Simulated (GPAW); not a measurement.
# S K ELNES/XANES of S on a P site in ZrCu2P2 from DFT, part 2 of 3

What would an atomic-resolution core-loss or X-ray measurement see at and around this defect? System: S on a P site in ZrCu2P2.

GPAW 26.7.0; X-ray absorption from dipole matrix elements to empty bands, plane-wave PAW PBE.

So far. Step 3 (Ground state of the crystal): The mesh shows no gap, so the system is treated as a metal and the core electron is put at the Fermi level (neutral cell).

**5. Spectrum with XCH, S atom 10**

The holes are 6.6 Å apart. In GPAW the data set carries the hole's charge, so charge=0 means a charged cell and charge=-1 a neutral one. The excited electron is kept in the cell, where it fills the lowest empty states and screens the hole. After the field has converged, empty bands are computed with the density fixed and the dipole matrix elements are summed.

The absorber has 3 Cu at 2.37 Å, 1 Cu at 2.50 Å and 3 Zr at 2.73 Å (7-fold; the defect atom itself).

xas.py reads:

```python
import numpy as np
from ase import Atoms
from ase.parallel import parprint, paropen
from gpaw import GPAW, PW, FermiDirac, Mixer, MixerDif, setup_paths
from gpaw.test import gen
setup_paths.insert(0, '.')
gen('S', name='fch1s', xcname='PBE', corehole=(1, 0, 1), write_xml=True)
from gpaw.mpi import world
world.barrier()

atoms = Atoms('Zr3Cu6SP5',
    cell=[[5.69573091, 3.28843177, 0],
     [0, -6.57686354, 0],
     [1.89857697, 3.28843177, -6.15259226]],
    scaled_positions=[[0.9979289, 0.0114165, 0.0039406],
     [0.3428796, 0.6687373, 0.0039404],
     [0.6552476, 0.3237849, 0.0039422],
     [0.2165394, 0.4501254, 0.3503738],
     [0.546311, 0.1203546, 0.3610586],
     [0.8809613, 0.7857001, 0.357102],
     [0.4635729, 0.8870399, 0.6357444],
     [0.7796294, 0.5456045, 0.6357449],
     [0.1210655, 0.2030987, 0.635745],
     [0.0812438, 0.5854273, 0.7562759],
     [0.4160157, 0.2506534, 0.7519594],
     [0.7491073, 0.9175634, 0.7526871],
     [0.5845614, 0.7502818, 0.2504709],
     [0.9163827, 0.4180853, 0.2504709],
     [0.2485783, 0.0821019, 0.250471]],
    magmoms=[0.0, 0.0, 0.0, 0.0, 0.0, 0.0, 0.0, 0.0, 0.0, 0.5, 0.0, 0.0, 0.0, 0.0, 0.0],
    pbc=True)
atoms.calc = calc = GPAW(legacy_gpaw=True, mode=PW(400, force_complex_dtype=True), xc='PBE', setups={9: 'fch1s'},
    kpts={'size': (3, 3, 3), 'gamma': True}, occupations=FermiDirac(0.1),
    charge=-1, mixer=MixerDif(0.05, 8, 50), maxiter=150,
    convergence={'density': 0.0001, 'eigenstates': 1e-6}, txt='scf.txt')
energy = atoms.get_potential_energy() + calc.get_reference_energy()
ef = calc.get_fermi_level()
out = dict(energy=energy, fermi=ef, forces=atoms.get_forces().tolist(), magmoms=atoms.get_magnetic_moments().tolist())
parprint(f'all-electron energy {energy:.4f} eV, Fermi level {ef:.4f} eV')
ev = np.array([[calc.get_eigenvalues(k, s) for k in range(len(calc.get_ibz_k_points()))] for s in range(calc.get_number_of_spins())])
out['homo'], out['lumo'], out['counts'] = ev[ev < ef].max(), ev[ev > ef].min(), sorted(set((ev < ef).sum((0, 2)).tolist()))
out['filled'] = (ev[:, 0] < ef).sum(1).tolist()

from ase.units import Ha
from gpaw.xas import dipole_matrix_elements
nb = int(calc.get_number_of_electrons() / 2) + 124
top, nb = nb, nb + 8 + nb // 12
nscf = calc.fixed_density(kpts={'size': (4, 4, 4), 'gamma': True}, nbands=nb,
    convergence={'bands': top, 'eigenstates': 5e-3}, maxiter=60, txt='nscf.txt')
cell = atoms.cell.array
ops = [cell.T @ U.T @ np.linalg.inv(cell.T) for U in nscf.wfs.kd.symmetry.op_scc]
E = np.arange(-6, 28, 0.1)
fwhm = np.interp(E, [4, 25], [0.9, 3.5])
Y, X, zero, highest = 0, 0, 1e9, 1e9
for spin in range(nscf.get_number_of_spins()):
    wfs = nscf.wfs
    mine = wfs.bd.get_slice()  # this rank's bands
    A = dipole_matrix_elements(wfs.setups[9])
    eps = np.zeros((wfs.kd.nibzkpts, nb))
    d = np.zeros((3, A.shape[1], wfs.kd.nibzkpts, nb), complex)
    for kpt in wfs.kpt_u:
        if kpt.s == spin and 9 in kpt.P_ani:
            eps[kpt.k, mine] = kpt.eps_n * Ha
            d[:, :, kpt.k, mine] = (kpt.weight * wfs.nspins / 2) ** 0.5 * np.inner(A, kpt.P_ani[9])
    world.sum(eps)
    world.sum(d)
    T = np.einsum('amkn,bmkn->abkn', d, d.conj()).real
    T = sum(np.einsum('ai,ijkn,bj->abkn', R, T, R) for R in ops) / len(ops)
    empty = eps > ef
    zero, highest = min(zero, eps[empty].min()), min(highest, eps[:, top - 1].min())
    lines = [(eps, T, empty)] if spin == 0 else lines + [(eps, T, empty)]
for eps, T, empty in lines:
    f = np.einsum('aakn->akn', T).reshape(3, -1)
    x = eps.ravel() - zero
    w = np.interp(x, E, fwhm) / 2.35482
    g = np.exp(-0.5 * ((E[:, None] - x) / w) ** 2) / (w * (2 * np.pi) ** 0.5)
    Y = Y + (f * empty.ravel()) @ g.T
    X = X + (f * ~empty.ravel()) @ g.T
out.update(E=E.round(2).tolist(), xas=Y.tolist(), xes=X.tolist(), zero=zero, valid=highest - zero, nk=len(eps), nb=nb)
for i in range(0, len(E), 10):
    parprint(f'{E[i]:7.2f}', *(f'{v:10.3e}' for v in Y[:, i]))
import json
with paropen('out.json', 'w') as f:
    json.dump(out, f)
```

The run is started by

```sh
> OMP_NUM_THREADS=1 mpirun -n 4 gpaw python xas.py
```

Numbers of over 12 decimals in the logs are rounded to 6 here.

Log:

```text
Input parameters:
  charge: -1
  convergence: {density: 0.0001,
                eigenstates: 1e-06}
  kpts: {gamma: True,
         size: (3, 3, 3)}
  maxiter: 150
  mixer: {backend: pulay,
          beta: 0.05,
          method: difference,
          nmaxold: 8,
          weight: 50}
  mode: {ecut: 400.0,
         force_complex_dtype: True,
         name: pw}
  occupations: {fixmagmom: False,
                name: fermi-dirac,
                width: 0.1}
  setups: {9: fch1s}
  xc: PBE

Initialize ...

[... PAW data sets ...]

Reference energy: -618687.467114  # eV

Spin-polarized calculation.
Initial magnetic moment: 0.500000

[... convergence settings ...]
Symmetries present (total): 1
  [... symmetry matrices ...]

27 k-points: 3 x 3 x 3 Monkhorst-Pack grid
14 k-points in the irreducible part of the Brillouin zone
       k-points in crystal coordinates                weights
   0:     0.00000000    0.00000000    0.00000000          1/27
   1:     0.00000000    0.00000000    0.33333333          2/27
   2:     0.00000000    0.33333333   -0.33333333          2/27
   3:     0.00000000    0.33333333    0.00000000          2/27
   4:     0.00000000    0.33333333    0.33333333          2/27
   5:     0.33333333   -0.33333333   -0.33333333          2/27
   6:     0.33333333   -0.33333333    0.00000000          2/27
   7:     0.33333333   -0.33333333    0.33333333          2/27
   8:     0.33333333    0.00000000   -0.33333333          2/27
   9:     0.33333333    0.00000000    0.00000000          2/27
          ...
  13:     0.33333333    0.33333333    0.33333333          2/27

Wave functions: Plane wave expansion
  Cutoff energy: 400.000 eV
  Number of coefficients (min, max): 4173, 4192
  Pulay-stress correction: 0.000000 eV/Ang^3 (de/decut=0.000000)
  Using FFTW library
  Wavefunction extrapolation:
    Improved wavefunction reuse through dual PAW basis

Occupation numbers: Fermi-Dirac:
  width: 0.1000  # eV

Eigensolver
   Davidson(niter=2)

Densities:
  Coarse grid: 32*32*35 grid
  Fine grid: 64*64*70 grid
  Total Charge: 0.000000

Density mixing:
  Method: difference
  Backend: pulay
  Linear mixing parameter: 0.05
  old densities: 8
  Width of damping distribution: 1.1
  Damping of long wavelength oscillations: 50

[... Hamiltonian set-up ...]
Number of atoms: 15
Number of atomic orbitals: 117
Number of bands in calculation: 85
Number of valence electrons: 134
Bands to converge: occupied

... initialized

Initializing position-dependent things.

Density initialized from atomic densities
Creating initial wave functions:
  85 bands from LCAO basis set

                    Zr

             Zr
       Zr P    Cu  P

        Cu  P     Cu
          Cu   P   Cu

        S   Cu    P

Atomic positions and initial magnetic moments

Positions:
   0 Zr     5.691416    3.219495   -0.024245    ( 0.0000,  0.0000,  0.0000)
   1 Zr     1.960431   -3.257700   -0.024244    ( 0.0000,  0.0000,  0.0000)
   2 Zr     3.739599    0.038212   -0.024255    ( 0.0000,  0.0000,  0.0000)
   3 Cu     1.898562   -1.096158   -2.155707    ( 0.0000,  0.0000,  0.0000)
   4 Cu     3.797138    2.192267   -2.221446    ( 0.0000,  0.0000,  0.0000)
   5 Cu     5.695704   -1.096156   -2.197103    ( 0.0000,  0.0000,  0.0000)
   6 Cu     3.847396   -2.218910   -3.911476    ( 0.0000,  0.0000,  0.0000)
[...]
12 P      3.805043   -2.188554   -1.541045    ( 0.0000,  0.0000,  0.0000)
  13 P      5.695008    1.087428   -1.541045    ( 0.0000,  0.0000,  0.0000)
  14 P      1.891374    1.101117   -1.541046    ( 0.0000,  0.0000,  0.0000)

Unit cell:
           periodic     x           y           z      points  spacing
  1. axis:    yes    5.695731    3.288432    0.000000    32     0.1701
  2. axis:    yes    0.000000   -6.576864    0.000000    32     0.1701
  3. axis:    yes    1.898577    3.288432   -6.152592    35     0.1758

[...]
iter:  15  -111.151183c  -4.23  -3.33    -0.0582
iter:  16  -111.150893c  -4.93  -3.41    -0.0582
iter:  17  -111.150883c  -5.32  -3.89    -0.0582
iter:  18  -111.150854c  -6.13c -4.08c   -0.0581

Converged after 18 iterations.

Dipole moment: (-2.062499, 0.158384, 2.466392) |e|*Ang

Total magnetic moment: (0.000000, 0.000000, -0.058134)
Local magnetic moments:
   0 Zr ( 0.000000,  0.000000, -0.005634)
   1 Zr ( 0.000000,  0.000000, -0.005634)
   2 Zr ( 0.000000,  0.000000, -0.005634)
   3 Cu ( 0.000000,  0.000000, -0.000650)
   4 Cu ( 0.000000,  0.000000, -0.000443)
   5 Cu ( 0.000000,  0.000000, -0.000628)
   6 Cu ( 0.000000,  0.000000, -0.000793)
   7 Cu ( 0.000000,  0.000000, -0.000793)
   8 Cu ( 0.000000,  0.000000, -0.000793)
   9 S  ( 0.000000,  0.000000, -0.040827)
  10 P  ( 0.000000,  0.000000,  0.000617)
  11 P  ( 0.000000,  0.000000,  0.000624)
  12 P  ( 0.000000,  0.000000,  0.000362)
  13 P  ( 0.000000,  0.000000,  0.000362)
  14 P  ( 0.000000,  0.000000,  0.000362)

Energy contributions relative to reference atoms: (reference = -618687.467114)

Kinetic:        +20.055009
Potential:      -31.413597
External:        +0.000000
XC:            -101.460469
Entropy (-ST):   -0.191887
Local:           +1.764147
SIC:             +0.000000
--------------------------
Free energy:   -111.246797
Extrapolated:  -111.150854

Spin contamination: 0.264454 electrons
Showing only first 2 kpts
                      Up                     Down
 Kpt  Band  Eigenvalues  Occupancy  Eigenvalues  Occupancy
  0    65      9.24816    0.98034      9.21730    0.98548
  0    66      9.50753    0.78842      9.49970    0.80118
  0    67      9.67784    0.40428      9.67266    0.41680
  0    68      9.67790    0.40412      9.67272    0.41666

  1    65      9.00532    0.99823      8.98884    0.99850
  1    66      9.79638    0.17178      9.79034    0.18053
  1    67      9.79813    0.16930      9.79236    0.17757
  1    68     10.04116    0.01762      9.99764    0.02697

Fermi level: 9.63907

No gap
No difference between direct/indirect transitions

Forces in eV/Ang:
  0 Zr   -0.06892   -0.86686   -0.42658
  1 Zr    0.78518    0.37371   -0.42654
  2 Zr   -0.71630    0.49316   -0.42660
  3 Cu   -0.00006   -0.00000    0.80657
  4 Cu   -0.00004   -0.00003   -0.04456
  5 Cu   -0.00004   -0.00001    0.06915
  6 Cu    0.70528   -0.39714    0.33114
[...]
12 P    -0.14539   -0.00769   -0.07925
 13 P     0.06601    0.12970   -0.07926
 14 P     0.07928   -0.12204   -0.07926
Scalar-relativistic atomic PBE calculation for S (Sulfur, Z=16)
Core hole in 1s state (1s occupation: 1.0)
450 radial gridpoints.
|------------------------------------------------|
|------------------------------------------------|
[... the atom generator's iteration count ...]

Energy contributions:
-------------------------
Kinetic:     +308.185547
XC:           -20.950884
Potential:   -594.586668
-------------------------
Total:       -307.352006

state      eigenvalue         ekin         rmax
-----------------------------------------------
1s^1.0 :   -94.934283   126.064227        0.062
2s^2.0 :    -9.388817    20.721762        0.372
2p^6.0 :    -7.534702    20.423216        0.303
3s^2.0 :    -1.143740     3.483173        1.293
3p^4.0 :    -0.718992     2.793039        1.390
-----------------------------------------------
(units: Bohr and Hartree)

Generating PAW setup
Kinetic energy of the core from tauc = 290.824512
Cutoffs:
rc(s)=1.840
rc(p)=1.850
rc(d)=1.700
rc(vbar)=1.720
rc(comp)=1.430
rc(nct)=1.850

Kinetic energy of the core states: 290.047046
Charge: 1.0
Core electrons: 9.0
Valence electrons: 6.0
Pseudo-core charge: 0.024184
Shape function alpha=4.890
Pseudo-electron charge 6.375793
state    eigenvalue         norm
--------------------------------
3s(2) :    -1.143740     1.241181
*s    :    -0.143740
3p(4) :    -0.718992     0.967312
*p    :     0.281008
*d    :     0.000000
--------------------------------

Diagonalizing with gridspacing h=0.050

state   all-electron     PAW
-------------------------------
3s:      -1.143740    -1.144551
3p:      -0.718992    -0.719674
*d:                   -0.150764
*f:                   -0.016520
-------------------------------
all-electron energy -618798.6180 eV, Fermi level 9.6391 eV
  -6.00  6.561e-61  6.562e-61  1.257e-60
  -5.00  1.638e-44  1.638e-44  3.122e-44
  -4.00  4.471e-31  4.471e-31  8.470e-31
  -3.00  1.364e-20  1.364e-20  2.550e-20
  -2.00  4.917e-13  4.917e-13  8.792e-13
  -1.00  2.441e-08  2.441e-08  3.720e-08
  -0.00  2.624e-06  2.624e-06  2.556e-06
[...]
25.00  4.303e-06  4.303e-06  4.099e-06
  26.00  5.152e-06  5.152e-06  4.746e-06
  27.00  6.096e-06  6.098e-06  5.571e-06
```

Wall time 3.2 min (4 MPI ranks of AMD EPYC 9R14 (Zen 4), shared host); peak memory 0.91 GiB; 13 min of CPU time.

The S K spectrum, S atom 10, excited-electron core hole (neutral cell) (energy from the lowest empty level; intensity scaled to a mean of 1 over the first 20 eV):

| E (eV) | isotropic | ε ∥ x | ε ∥ z |
| --- | --- | --- | --- |
| -2.0 | 0.00 | 0.00 | 0.00 |
| -1.4 | 0.00 | 0.00 | 0.00 |
| -0.8 | 0.02 | 0.02 | 0.03 |
| -0.2 | 0.32 | 0.31 | 0.34 |
| 0.4 | 0.83 | 0.89 | 0.70 |
| 1.0 | 1.18 | 1.21 | 1.11 |
| 1.6 | 1.04 | 0.95 | 1.21 |
| 2.2 | 0.96 | 0.85 | 1.17 |
| 2.8 | 1.06 | 1.06 | 1.07 |
| 3.4 | 1.19 | 1.19 | 1.19 |
| 4.0 | 1.49 | 1.51 | 1.46 |
| 4.6 | 1.91 | 2.03 | 1.66 |
| 5.2 | 1.69 | 1.78 | 1.52 |
| 5.8 | 1.64 | 1.88 | 1.15 |
| 6.4 | 1.60 | 1.81 | 1.20 |
| 7.0 | 1.31 | 1.32 | 1.29 |
| 7.6 | 1.05 | 1.00 | 1.13 |
| 8.2 | 0.98 | 0.95 | 1.03 |
| 8.8 | 0.97 | 0.97 | 0.97 |
| 9.4 | 0.90 | 0.91 | 0.86 |
| 10.0 | 0.80 | 0.80 | 0.80 |
| 10.6 | 0.77 | 0.74 | 0.82 |
| 11.2 | 0.79 | 0.74 | 0.88 |
| 11.8 | 0.82 | 0.77 | 0.91 |
| 12.4 | 0.81 | 0.78 | 0.89 |
| 13.0 | 0.79 | 0.77 | 0.83 |
| 13.6 | 0.79 | 0.79 | 0.79 |
| 14.2 | 0.82 | 0.83 | 0.79 |
| 14.8 | 0.84 | 0.86 | 0.80 |
| 15.4 | 0.83 | 0.86 | 0.78 |
| 16.0 | 0.80 | 0.84 | 0.73 |
| 16.6 | 0.78 | 0.82 | 0.70 |
| 17.2 | 0.77 | 0.80 | 0.70 |
| 17.8 | 0.75 | 0.77 | 0.72 |
| 18.4 | 0.73 | 0.73 | 0.74 |
| 19.0 | 0.71 | 0.69 | 0.76 |
| 19.6 | 0.70 | 0.67 | 0.75 |
| 20.2 | 0.69 | 0.67 | 0.73 |
| 20.8 | 0.69 | 0.68 | 0.71 |
| 21.4 | 0.70 | 0.70 | 0.69 |
| 22.0 | 0.70 | 0.71 | 0.69 |
| 22.6 | 0.71 | 0.72 | 0.71 |
| 23.2 | 0.73 | 0.73 | 0.72 |
| 23.8 | 0.74 | 0.74 | 0.74 |
| 24.4 | 0.77 | 0.78 | 0.76 |
| 25.0 | 0.83 | 0.84 | 0.80 |
| 25.6 | 0.91 | 0.93 | 0.87 |

Main maxima below 24 eV (height): 1.1 eV (1.19), 4.6 eV (1.91), 6.1 eV (1.66) and 15.0 eV (0.84). A K edge sees empty p states; the first features are S p mixed into the empty d states of the Zr neighbours, and the broad ones above probably into the cations' higher empty bands.

The total-energy difference is 2467.11 eV. The functional leaves an error of a few eV in such absolute values.

**6. Reference energy of the cell**

The absorbing element, whose data set is made anew, changes for the next run, so it gets a reference energy of its own.

scf.py reads:

```python
import numpy as np
from ase import Atoms
from ase.parallel import parprint, paropen
from gpaw import GPAW, PW, FermiDirac, Mixer, MixerDif, setup_paths
from gpaw.test import gen
setup_paths.insert(0, '.')
gen('Cu', name='nch1s', xcname='PBE', corehole=(1, 0, 0), write_xml=True)
from gpaw.mpi import world
world.barrier()

atoms = Atoms('Zr3Cu6SP5',
    cell=[[5.69573091, 3.28843177, 0],
     [0, -6.57686354, 0],
     [1.89857697, 3.28843177, -6.15259226]],
    scaled_positions=[[0.9979289, 0.0114165, 0.0039406],
     [0.3428796, 0.6687373, 0.0039404],
     [0.6552476, 0.3237849, 0.0039422],
     [0.2165394, 0.4501254, 0.3503738],
     [0.546311, 0.1203546, 0.3610586],
     [0.8809613, 0.7857001, 0.357102],
     [0.4635729, 0.8870399, 0.6357444],
     [0.7796294, 0.5456045, 0.6357449],
     [0.1210655, 0.2030987, 0.635745],
     [0.0812438, 0.5854273, 0.7562759],
     [0.4160157, 0.2506534, 0.7519594],
     [0.7491073, 0.9175634, 0.7526871],
     [0.5845614, 0.7502818, 0.2504709],
     [0.9163827, 0.4180853, 0.2504709],
     [0.2485783, 0.0821019, 0.250471]],
    magmoms=[0.0, 0.0, 0.0, 0.0, 0.0, 0.0, 0.0, 0.0, 0.0, 0.5, 0.0, 0.0, 0.0, 0.0, 0.0],
    pbc=True)
atoms.calc = calc = GPAW(legacy_gpaw=True, mode=PW(400, force_complex_dtype=True), xc='PBE', setups={8: 'nch1s'},
    kpts={'size': (3, 3, 3), 'gamma': True}, occupations=FermiDirac(0.1),
    charge=0, mixer=MixerDif(0.05, 8, 50), maxiter=150,
    convergence={'density': 0.0001, 'eigenstates': 1e-6}, txt='scf.txt')
energy = atoms.get_potential_energy() + calc.get_reference_energy()
ef = calc.get_fermi_level()
out = dict(energy=energy, fermi=ef, forces=atoms.get_forces().tolist(), magmoms=atoms.get_magnetic_moments().tolist())
parprint(f'all-electron energy {energy:.4f} eV, Fermi level {ef:.4f} eV')
ev = np.array([[calc.get_eigenvalues(k, s) for k in range(len(calc.get_ibz_k_points()))] for s in range(calc.get_number_of_spins())])
out['homo'], out['lumo'], out['counts'] = ev[ev < ef].max(), ev[ev > ef].min(), sorted(set((ev < ef).sum((0, 2)).tolist()))
out['filled'] = (ev[:, 0] < ef).sum(1).tolist()
import json
with paropen('out.json', 'w') as f:
    json.dump(out, f)
```

The run is started by

```sh
> OMP_NUM_THREADS=1 mpirun -n 4 gpaw python scf.py
```

Log:

```text
Input parameters:
  convergence: {density: 0.0001,
                eigenstates: 1e-06}
  kpts: {gamma: True,
         size: (3, 3, 3)}
  maxiter: 150
  mixer: {backend: pulay,
          beta: 0.05,
          method: difference,
          nmaxold: 8,
          weight: 50}
  mode: {ecut: 400.0,
         force_complex_dtype: True,
         name: pw}
  occupations: {fixmagmom: False,
                name: fermi-dirac,
[...]
*s    :     0.830641
4p(0) :    -0.025646     1.001365
*p    :     0.974354
3d(10):    -0.185175     0.276023
*d    :     0.814825
--------------------------------

Diagonalizing with gridspacing h=0.050

state   all-electron     PAW
-------------------------------
4s:      -0.169359    -0.169444
4p:      -0.025646    -0.025509
3d:      -0.185175    -0.185614
*f:                    0.070264
-------------------------------
all-electron energy -621265.7326 eV, Fermi level 9.4947 eV
[key lines of the parts left out:]
Converged after 17 iterations.
Dipole moment: (-1.624523, 0.421377, 2.688308) |e|*Ang
Free energy:    -84.180579
Fermi level: 9.49474
```

Wall time 59 s (4 MPI ranks); peak memory 0.53 GiB; 3.9 min of CPU time.

Reference energy: -621265.733 eV with the cores included.

(Part 2 of 3 ends here.)

[Banner, clock and machine lines of the logs are left out without a mark of their own.]

[Logs are printed without paths, hosts, clocks, repeated set-up lines and the standing remarks that a program may print on its own settings, such as how far it seeks lower states.]

[Hosts, paths, dates, database ids (printed as entryN), source tags and the programs' standing remarks are cut or masked in the printed files.]

[Lists of maxima count a maximum above −3 eV only where it reaches 4 % of the highest in the window and stands out from its surroundings by 2 % of it (1.5 % where it reaches 55 %); shoulders and weaker maxima are passed over, and of the rest the first, up to two pre-edge ones and the few strongest are named.]
